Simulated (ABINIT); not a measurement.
# TlInTe2 (I4/mcm): modes at Γ and the response to a field

Aim: the zone-centre modes of TlInTe2 (I4/mcm).

Calculated with ABINIT 10.8.3; DFT LDA, scalar-relativistic, plane waves, HGH norm-conserving pseudopotentials.

## (1) Set-up

Symmetry: I4/mcm, No. 140, tetragonal system. The conventional cell has a = 8.478 Å, b = 8.478 Å, c = 7.185 Å, α = 90.00°, β = 90.00°, γ = 90.00°. Tl has 2 Tl at 3.59 Å and 8 Te at 3.59 Å nearest. In has 4 Te at 2.81 Å nearest. Nearest to Te lie 2 In at 2.81 Å and 4 Tl at 3.59 Å. Farther neighbours and most contacts between anions are not listed.

## (2) A first look

A first run with smearing and empty bands tells whether the crystal has a gap, which decides between fixed occupations and smearing later on.

probe.abi

```
# ground state
tolvrs 1.0d-08
prtden 1
prtwf 1

# basis, mesh and filling
ecut 20.0
ixc 7
ngkpt 4 4 4
nshiftk 1
shiftk 0.0 0.0 0.0
istwfk *1
occopt 7
tsmear 0.005
nband 26
nstep 100
diemac 9.0
prtebands 0
prtgsr 0
useylm 1

# cell and atoms
acell 13.20729231 13.20729231 13.20729231
rprim 
    -0.6065247027 0.6065247027 0.5140579442
    0.6065247027 -0.6065247027 0.5140579442
    0.6065247027 0.6065247027 -0.5140579442
ntypat 3
znucl 81 49 52
natom 8
typat 1 1 2 2 3 3 3 3
xred 
    0.25 0.25 0.0
    0.75 0.75 0.0
    0.75 0.25 0.5
    0.25 0.75 0.5
    0.6800000000 0.1800000000 0.8600000000
    0.1800000000 0.3200000000 0.5
    0.3200000000 0.8200000000 0.1400000000
    0.8200000000 0.6800000000 0.5
pp_dirpath "./pseudo"
pseudos "Tl.hgh, In.hgh, Te.hgh"
```

Run with:

```
$ OMP_NUM_THREADS=1 mpirun -n 13 abinit probe.abi > probe.log
```

Numbers of over 12 decimals in the logs are rounded to 6 here.

probe.abo, the main output file:

```text
[banners, grids, parts of the stress and lines that vanish by symmetry left out]
- input  file    -> probe.abi
- output file    -> probe.abo
- root for input  files -> probei
[...]
Symmetries : space group I4/m c m (#140); Bravais tI (body-center tetrag.)
[...]
mpw =        7481          nfft =      157464          nkpt =          13
[...]
== DATASET  1 ==================================================================
[...]
cutoff_energies: {ecut:  20.0, pawecutdg:  -1.0, }
[...]
Exchange-correlation functional for the present dataset will be:
  LDA: Perdew-Wang 92 LSD fit to Ceperley-Alder data - ixc=7
[...]
ETOT  1  -41.395627977338    -4.140E+01 1.176E-02 5.486E+02
 ETOT  2  -41.513232364138    -1.176E-01 2.014E-03 3.830E+01
 ETOT  3  -41.519529749933    -6.297E-03 1.206E-03 1.434E+00
 ETOT  4  -41.519692975970    -1.632E-04 3.268E-04 2.736E-02
 ETOT  5  -41.519695661234    -2.685E-06 1.775E-04 1.295E-04
 ETOT  6  -41.519695681098    -1.986E-08 2.104E-04 9.075E-06
 ETOT  7  -41.519695682033    -9.351E-10 9.883E-05 1.162E-07
 ETOT  8  -41.519695682050    -1.738E-11 1.214E-04 2.015E-09
 At SCF step    8       vres2   =  2.01E-09 < tolvrs=  1.00E-08 =>converged.
[...]
sigma(1 1)=  8.62188029E-05  sigma(3 2)=  0.00000000E+00
  sigma(2 2)=  8.62188029E-05  sigma(3 1)=  0.00000000E+00
  sigma(3 3)=  1.13772372E-04  sigma(2 1)=  0.00000000E+00
[...]
convergence: {deltae: -1.738E-11, res2:  2.015E-09, residm:  1.214E-04, diffor: null, }
etotal    :  -4.15196957E+01
[...]
sigma(1 1)=  8.62188029E-05  sigma(3 2)=  0.00000000E+00
  sigma(2 2)=  8.62188029E-05  sigma(3 1)=  0.00000000E+00
  sigma(3 3)=  1.13772372E-04  sigma(2 1)=  0.00000000E+00
[...]
- sigma(1 1)=  2.53664476E+00  sigma(3 2)=  0.00000000E+00
- sigma(2 2)=  2.53664476E+00  sigma(3 1)=  0.00000000E+00
- sigma(3 3)=  3.34729876E+00  sigma(2 1)=  0.00000000E+00
[...]
fcart      5.4210108624E-20  1.0842021725E-19  6.4685372826E-20
           strten      8.6218802898E-05  8.6218802898E-05  1.1377237247E-04
================================================================================

[key lines of the parts left out:]
pressure_GPa:  -2.8069E+00
```

The job ended after 9.5 s (13 MPI ranks of Arm Neoverse V1, shared host; 2 min of CPU time).

Read from the output:

- volume per atom: 32.28 Å³
- pressure: -2.807 GPa
- gap on the k-mesh: 0.4495 eV

A gap of 0.45 eV opens on this mesh, so the crystal is taken as an insulator; the printed pressure holds the stress of the finite basis too.

## (3) Relaxation

The harmonic expansion needs vanishing forces, and a free crystal bears no stress, so cell and atoms are brought to rest. Stress is more sensitive to the basis than forces are: the last 3 Ha under the cutoff are smoothed with ecutsm, and the cutoff is raised above that of the later runs.

relax.abi

```
# relaxation
ionmov 2
optcell 2
dilatmx 1.08
ntime 40
tolmxf 1.0d-05
tolvrs 1.0d-14
prtwf 0
prtden 0
chksymtnons 0

# basis, mesh and filling
ecut 26.0
ecutsm 3.0
ixc 7
ngkpt 6 6 6
nshiftk 1
shiftk 0.0 0.0 0.0
istwfk *1
occopt 1
nband 18
nstep 100
diemac 9.0
prtebands 0
prtgsr 0
useylm 1

# cell and atoms
acell 13.20729231 13.20729231 13.20729231
rprim 
    -0.6065247027 0.6065247027 0.5140579442
    0.6065247027 -0.6065247027 0.5140579442
    0.6065247027 0.6065247027 -0.5140579442
ntypat 3
znucl 81 49 52
natom 8
typat 1 1 2 2 3 3 3 3
xred 
    0.25 0.25 0.0
    0.75 0.75 0.0
    0.75 0.25 0.5
    0.25 0.75 0.5
    0.6800000000 0.1800000000 0.8600000000
    0.1800000000 0.3200000000 0.5
    0.3200000000 0.8200000000 0.1400000000
    0.8200000000 0.6800000000 0.5
pp_dirpath "./pseudo"
pseudos "Tl.hgh, In.hgh, Te.hgh"
```

Run with:

```
$ OMP_NUM_THREADS=1 mpirun -n 16 abinit relax.abi > relax.log
```

relax.abo, the main output file:

```text
[banners, grids, parts of the stress and lines that vanish by symmetry left out]
- input  file    -> relax.abi
- output file    -> relax.abo
- root for input  files -> relaxi
[...]
Symmetries : space group I4/m c m (#140); Bravais tI (body-center tetrag.)
[...]
mpw =       13945          nfft =      373248          nkpt =          30
[...]
== DATASET  1 ==================================================================
[...]
cutoff_energies: {ecut:  26.0, pawecutdg:  -1.0, }
[...]
Exchange-correlation functional for the present dataset will be:
  LDA: Perdew-Wang 92 LSD fit to Ceperley-Alder data - ixc=7
[...]
ETOT  1  -41.314813791820    -4.131E+01 3.718E-02 1.415E+03
 ETOT  2  -41.511283819594    -1.965E-01 1.608E-03 1.059E+02
 ETOT  3  -41.520625836693    -9.342E-03 1.499E-04 1.853E+00
 ETOT  4  -41.520750252184    -1.244E-04 4.364E-05 1.086E-01
 ETOT  5  -41.520759086070    -8.834E-06 4.942E-06 2.919E-03
[...]
At SCF step   16       vres2   =  4.31E-15 < tolvrs=  1.00E-14 =>converged.
[...]
sigma(1 1)=  8.39006307E-05  sigma(3 2)=  0.00000000E+00
  sigma(2 2)=  8.39006307E-05  sigma(3 1)=  0.00000000E+00
  sigma(3 3)=  1.10858813E-04  sigma(2 1)=  0.00000000E+00
[...]
convergence: {deltae:  7.816E-14, res2:  4.311E-15, residm:  1.387E-11, diffor: null, }
etotal    :  -4.15207599E+01
[...]
ETOT  1  -41.521957987602    -4.152E+01 1.042E+01 3.147E+00
[...]
At SCF step   14       vres2   =  7.71E-17 < tolvrs=  1.00E-14 =>converged.
[...]
sigma(1 1)=  7.43154064E-05  sigma(3 2)=  0.00000000E+00
  sigma(2 2)=  7.43154064E-05  sigma(3 1)=  0.00000000E+00
  sigma(3 3)=  9.87580862E-05  sigma(2 1)=  0.00000000E+00
[...]
convergence: {deltae:  3.553E-14, res2:  7.710E-17, residm:  4.713E-17, diffor: null, }
etotal    :  -4.15221136E+01
[...]
ETOT  1  -41.519300450416    -4.152E+01 5.952E+01 1.481E+02
[...]
At SCF step   14       vres2   =  1.45E-15 < tolvrs=  1.00E-14 =>converged.
[...]
sigma(1 1)= -4.44823353E-06  sigma(3 2)=  0.00000000E+00
  sigma(2 2)= -4.44823353E-06  sigma(3 1)=  0.00000000E+00
  sigma(3 3)= -2.16012774E-06  sigma(2 1)=  0.00000000E+00
[...]
convergence: {deltae:  1.272E-12, res2:  1.451E-15, residm:  7.728E-17, diffor: null, }
etotal    :  -4.15262223E+01
[...]
ETOT  1  -41.526299328645    -4.153E+01 1.709E-08 1.955E+00
[...]
At SCF step   13       vres2   =  2.43E-15 < tolvrs=  1.00E-14 =>converged.
[...]
sigma(1 1)=  4.05601763E-06  sigma(3 2)=  0.00000000E+00
  sigma(2 2)=  4.05601763E-06  sigma(3 1)=  0.00000000E+00
  sigma(3 3)=  8.24238141E-06  sigma(2 1)=  0.00000000E+00
[...]
convergence: {deltae: -1.158E-12, res2:  2.427E-15, residm:  2.237E-17, diffor: null, }
etotal    :  -4.15263858E+01
[...]
ETOT  1  -41.526478043312    -4.153E+01 7.759E-08 4.300E+00
[...]
sigma(1 1)=  1.24189893E-05  sigma(3 2)=  0.00000000E+00
  sigma(2 2)=  1.24189893E-05  sigma(3 1)=  0.00000000E+00
[...]
convergence: {deltae: -2.061E-13, res2:  3.270E-16, residm:  2.682E-17, diffor: null, }
etotal    :  -4.15266965E+01
[...]
ETOT  1  -41.526318943986    -4.153E+01 7.025E-01 1.497E+01
[...]
convergence: {deltae:  2.913E-13, res2:  3.572E-16, residm:  7.157E-17, diffor: null, }
etotal    :  -4.15272524E+01
[...]
ETOT  1  -41.526878325815    -4.153E+01 4.619E+01 9.360E+00
[...]
convergence: {deltae: -2.132E-13, res2:  5.157E-16, residm:  1.346E-16, diffor: null, }
etotal    :  -4.15275940E+01
[...]
ETOT  1  -41.527577570938    -4.153E+01 1.552E+00 1.205E+00
[...]
convergence: {deltae: -6.395E-13, res2:  4.467E-15, residm:  2.126E-16, diffor: null, }
etotal    :  -4.15276790E+01
[...]
ETOT  1  -41.527681089136    -4.153E+01 8.991E-04 1.788E-01
[...]
convergence: {deltae: -9.948E-13, res2:  7.905E-15, residm:  5.192E-17, diffor: null, }
etotal    :  -4.15276892E+01
[...]
ETOT  1  -41.527690678897    -4.153E+01 8.088E-07 2.150E-02
[...]
convergence: {deltae:  7.674E-13, res2:  4.899E-16, residm:  1.662E-17, diffor: null, }
etotal    :  -4.15276917E+01
[...]
ETOT  1  -41.527695097270    -4.153E+01 5.326E-01 2.414E-02
[...]
convergence: {deltae:  8.882E-13, res2:  2.631E-15, residm:  3.734E-17, diffor: null, }
etotal    :  -4.15276966E+01
[...]
ETOT  1  -41.527701869985    -4.153E+01 1.568E-01 1.916E-02
[...]
convergence: {deltae:  4.334E-13, res2:  2.094E-15, residm:  7.041E-18, diffor: null, }
etotal    :  -4.15277036E+01
[...]
ETOT  1  -41.527704995247    -4.153E+01 4.829E-04 7.403E-02
[...]
convergence: {deltae: -2.132E-14, res2:  1.083E-15, residm:  3.379E-17, diffor: null, }
etotal    :  -4.15277092E+01
[...]
ETOT  1  -41.527707483048    -4.153E+01 1.616E-04 6.976E-02
[...]
At SCF step   12       vres2   =  7.21E-15 < tolvrs=  1.00E-14 =>converged.
[...]
sigma(2 2)= -4.83605922E-07  sigma(3 1)=  0.00000000E+00
  sigma(3 3)= -2.74771011E-07  sigma(2 1)=  0.00000000E+00
[...]
convergence: {deltae: -1.691E-12, res2:  7.208E-15, residm:  3.435E-17, diffor: null, }
etotal    :  -4.15277110E+01
[...]
ETOT  1  -41.527710747537    -4.153E+01 8.441E-04 7.886E-03
[...]
ETOT 10  -41.527711150775    -1.748E-12 6.160E-17 1.938E-13
 ETOT 11  -41.527711150773     2.082E-12 3.009E-17 4.331E-15
 At SCF step   11       vres2   =  4.33E-15 < tolvrs=  1.00E-14 =>converged.
[...]
sigma(1 1)= -7.64864306E-08  sigma(3 2)=  0.00000000E+00
  sigma(2 2)= -7.64864306E-08  sigma(3 1)=  0.00000000E+00
  sigma(3 3)=  2.96380131E-08  sigma(2 1)=  0.00000000E+00
[...]
convergence: {deltae:  2.082E-12, res2:  4.331E-15, residm:  3.009E-17, diffor: null, }
etotal    :  -4.15277112E+01
[...]
At Broyd/MD step  15, gradients are converged :
[...]
sigma(1 1)= -7.64864306E-08  sigma(3 2)=  0.00000000E+00
  sigma(2 2)= -7.64864306E-08  sigma(3 1)=  0.00000000E+00
  sigma(3 3)=  2.96380131E-08  sigma(2 1)=  0.00000000E+00
[...]
- sigma(1 1)= -2.25030848E-03  sigma(3 2)=  0.00000000E+00
- sigma(2 2)= -2.25030848E-03  sigma(3 1)=  0.00000000E+00
- sigma(3 3)=  8.71980450E-04  sigma(2 1)=  0.00000000E+00
[...]
fcart      2.1175827758E-22 -1.0587908415E-22 -1.7181793387E-23
           strten     -7.6486430624E-08 -7.6486430624E-08  2.9638013099E-08
================================================================================

[key lines of the parts left out:]
pressure_GPa:   1.2095E-03
Total energy (etotal) [Ha]= -4.15277111507726E+01
```

The job ended after 8.4 min (16 MPI ranks).

The steps of the relaxation:

| step | energy less that of the first step (eV) | largest force (eV/Å) | volume (Å³) |
| --- | --- | --- | --- |
| 1 | 0.0000 | 0.2072 | 258.23 |
| 2 | -0.0368 | 0.1442 | 256.08 |
| 3 | -0.1486 | 0.3393 | 241.37 |
| 4 | -0.1531 | 0.2759 | 242.42 |
| 5 | -0.1615 | 0.1853 | 242.80 |
| 6 | -0.1767 | 0.0414 | 241.41 |
| 7 | -0.1860 | 0.0323 | 238.46 |
| 8 | -0.1883 | 0.0237 | 236.53 |
| 9 | -0.1886 | 0.0036 | 236.12 |
| 10 | -0.1886 | 0.0041 | 236.06 |
| 11 | -0.1888 | 0.0130 | 235.97 |
| 12 | -0.1889 | 0.0183 | 235.86 |
| 13 | -0.1891 | 0.0134 | 235.79 |
| 14 | -0.1891 | 0.0043 | 235.79 |
| 15 | -0.1892 | 0.0004 | 235.81 |

| conventional cell, symmetrised | before | after | change |
| --- | --- | --- | --- |
| a (Å) | 8.478 | 8.237 | -2.8 % |
| b (Å) | 8.478 | 8.237 | -2.8 % |
| c (Å) | 7.185 | 6.951 | -3.3 % |
| volume (Å³/atom) | 32.28 | 29.48 | -8.7 % |

The atoms that moved most (Å, as changes of fractional coordinates times the final cell):

| atom | dx | dy | dz | length |
| --- | --- | --- | --- | --- |
| Te5 | 0.035 | 0.035 | 0.000 | 0.049 |
| Te7 | -0.035 | -0.035 | 0.000 | 0.049 |
| Te6 | -0.035 | 0.035 | 0.000 | 0.049 |
| Te8 | 0.035 | -0.035 | 0.000 | 0.049 |

This step gave:

| Property | Result |
| --- | --- |
| volume per atom | 29.48 Å³ |
| pressure | 0.001210 GPa |

The volume changes by -8.7 % in this run and stands -8.7 % from the first cell.

## (4) Self-consistent run for the response

The response is built on these wavefunctions, so the potential is converged far more tightly than an energy would need. The mesh is shifted off Γ, since shifted meshes converge sums over the zone faster.

gs.abi

```
# ground state
tolvrs 1.0d-16
prtden 1
prtwf 1

# basis, mesh and filling
ecut 20.0
ixc 7
ngkpt 6 6 6
nshiftk 1
shiftk 0.5 0.5 0.5
istwfk *1
occopt 1
nband 18
nstep 100
diemac 9.0
prtebands 0
prtgsr 0
useylm 1

# cell and atoms
acell 12.81733226 12.81733226 12.81733226
rprim 
    -0.6072305167 0.6072305167 0.5123887189
    0.6072305167 -0.6072305167 0.5123887189
    0.6072305167 0.6072305167 -0.5123887189
ntypat 3
znucl 81 49 52
natom 8
typat 1 1 2 2 3 3 3 3
xred 
    0.25 0.25 0.0
    0.75 0.75 0.0
    0.75 0.25 0.5
    0.25 0.75 0.5
    0.6842003474 0.1842003474 0.8684006948
    0.1842003474 0.3157996526 0.5
    0.3157996526 0.8157996526 0.1315993052
    0.8157996526 0.6842003474 0.5
pp_dirpath "./pseudo"
pseudos "Tl.hgh, In.hgh, Te.hgh"
```

Run with:

```
$ OMP_NUM_THREADS=1 mpirun -n 16 abinit gs.abi > gs.log
```

gs.abo, the main output file:

```text
[banners, grids, parts of the stress and lines that vanish by symmetry left out]
- input  file    -> gs.abi
- output file    -> gs.abo
- root for input  files -> gsi
[...]
Symmetries : space group I4/m c m (#140); Bravais tI (body-center tetrag.)
[...]
mpw =        6826          nfft =      157464          nkpt =          28
[...]
== DATASET  1 ==================================================================
[...]
-    --> not optimal distribution: autoparal keyword recommended in input file <--
[...]
cutoff_energies: {ecut:  20.0, pawecutdg:  -1.0, }
[...]
Exchange-correlation functional for the present dataset will be:
  LDA: Perdew-Wang 92 LSD fit to Ceperley-Alder data - ixc=7
[...]
ETOT  1  -41.328073196817    -4.133E+01 3.343E-02 6.223E+02
 ETOT  2  -41.516546769476    -1.885E-01 1.045E-02 4.919E+01
 ETOT  3  -41.526630296519    -1.008E-02 8.392E-04 8.615E-01
 ETOT  4  -41.526819955171    -1.897E-04 1.188E-04 2.845E-02
 ETOT  5  -41.526838215451    -1.826E-05 3.619E-05 8.538E-04
[...]
ETOT 50  -41.526852856212    -5.826E-13 2.530E-12 1.597E-14
 ETOT 51  -41.526852856212     2.558E-13 7.029E-13 2.170E-17
 At SCF step   51       vres2   =  2.17E-17 < tolvrs=  1.00E-16 =>converged.
[...]
sigma(1 1)=  3.12953181E-06  sigma(3 2)=  0.00000000E+00
  sigma(2 2)=  3.12953181E-06  sigma(3 1)=  0.00000000E+00
  sigma(3 3)=  3.43896211E-06  sigma(2 1)=  0.00000000E+00
[...]
convergence: {deltae:  2.558E-13, res2:  2.170E-17, residm:  7.029E-13, diffor: null, }
etotal    :  -4.15268529E+01
[...]
sigma(1 1)=  3.12953181E-06  sigma(3 2)=  0.00000000E+00
  sigma(2 2)=  3.12953181E-06  sigma(3 1)=  0.00000000E+00
  sigma(3 3)=  3.43896211E-06  sigma(2 1)=  0.00000000E+00
[...]
- sigma(1 1)=  9.20740048E-02  sigma(3 2)=  0.00000000E+00
- sigma(2 2)=  9.20740048E-02  sigma(3 1)=  0.00000000E+00
- sigma(3 3)=  1.01177759E-01  sigma(2 1)=  0.00000000E+00
[...]
fcart     -5.2939559203E-23 -5.2939559203E-23  1.3396293386E-24
           strten      3.1295318131E-06  3.1295318131E-06  3.4389621134E-06
================================================================================

[key lines of the parts left out:]
pressure_GPa:  -9.5109E-02
```

Wall time 53 s (16 MPI ranks); 14 min of CPU time.

This step gave:

```
pressure : -0.09511 GPa
```

The cell stands at -0.095 GPa, close enough for phonons.

## (5) The gap at rest

Empty bands on the ground state's density check that the gap assumed so far is there in this cell.

gap.abi

```
# empty bands on the ground state's density
iscf -2
getden_filepath "gso_DEN"
tolwfr 1.0d-12
nbdbuf 2
prtwf 0

# basis, mesh and filling
ecut 20.0
ixc 7
ngkpt 6 6 6
nshiftk 1
shiftk 0.0 0.0 0.0
istwfk *1
occopt 1
nband 22
nstep 100
diemac 9.0
prtebands 0
prtgsr 0
useylm 1

# cell and atoms
acell 12.81733226 12.81733226 12.81733226
rprim 
    -0.6072305167 0.6072305167 0.5123887189
    0.6072305167 -0.6072305167 0.5123887189
    0.6072305167 0.6072305167 -0.5123887189
ntypat 3
znucl 81 49 52
natom 8
typat 1 1 2 2 3 3 3 3
xred 
    0.25 0.25 0.0
    0.75 0.75 0.0
    0.75 0.25 0.5
    0.25 0.75 0.5
    0.6842003474 0.1842003474 0.8684006948
    0.1842003474 0.3157996526 0.5
    0.3157996526 0.8157996526 0.1315993052
    0.8157996526 0.6842003474 0.5
pp_dirpath "./pseudo"
pseudos "Tl.hgh, In.hgh, Te.hgh"
```

Run with:

```
$ OMP_NUM_THREADS=1 mpirun -n 16 abinit gap.abi > gap.log
```

gap.abo, the main output file:

```text
[banners, grids, parts of the stress and lines that vanish by symmetry left out]
- input  file    -> gap.abi
- output file    -> gap.abo
- root for input  files -> gapi
[...]
Symmetries : space group I4/m c m (#140); Bravais tI (body-center tetrag.)
[...]
mpw =        6832          nfft =      157464          nkpt =          30
[...]
== DATASET  1 ==================================================================
[...]
cutoff_energies: {ecut:  20.0, pawecutdg:  -1.0, }
[...]
Exchange-correlation functional for the present dataset will be:
  LDA: Perdew-Wang 92 LSD fit to Ceperley-Alder data - ixc=7
[...]
-outvars: echo values of variables after computation
            acell      1.2817332260E+01  1.2817332260E+01  1.2817332260E+01 Bohr
================================================================================
```

Run time: 11 s. Hardware: 16 MPI ranks; 2.9 min of CPU time.

This step gave:

```yaml
gap_on_the_k_mesh: 0.1842 eV
```

In this cell the gap on the mesh is 0.18 eV, direct, so fixed occupations hold.

(Continued in part 2 of 3.)

[Host names and launcher messages were left out of these logs when they were recorded.]

[Logs are printed without paths, hosts, clocks, repeated set-up lines and the standing remarks that a program may print on its own settings, such as how far it seeks lower states.]

[Hosts, paths, dates, database ids (printed as entryN), source tags and the programs' standing remarks are cut or masked in the printed files.]
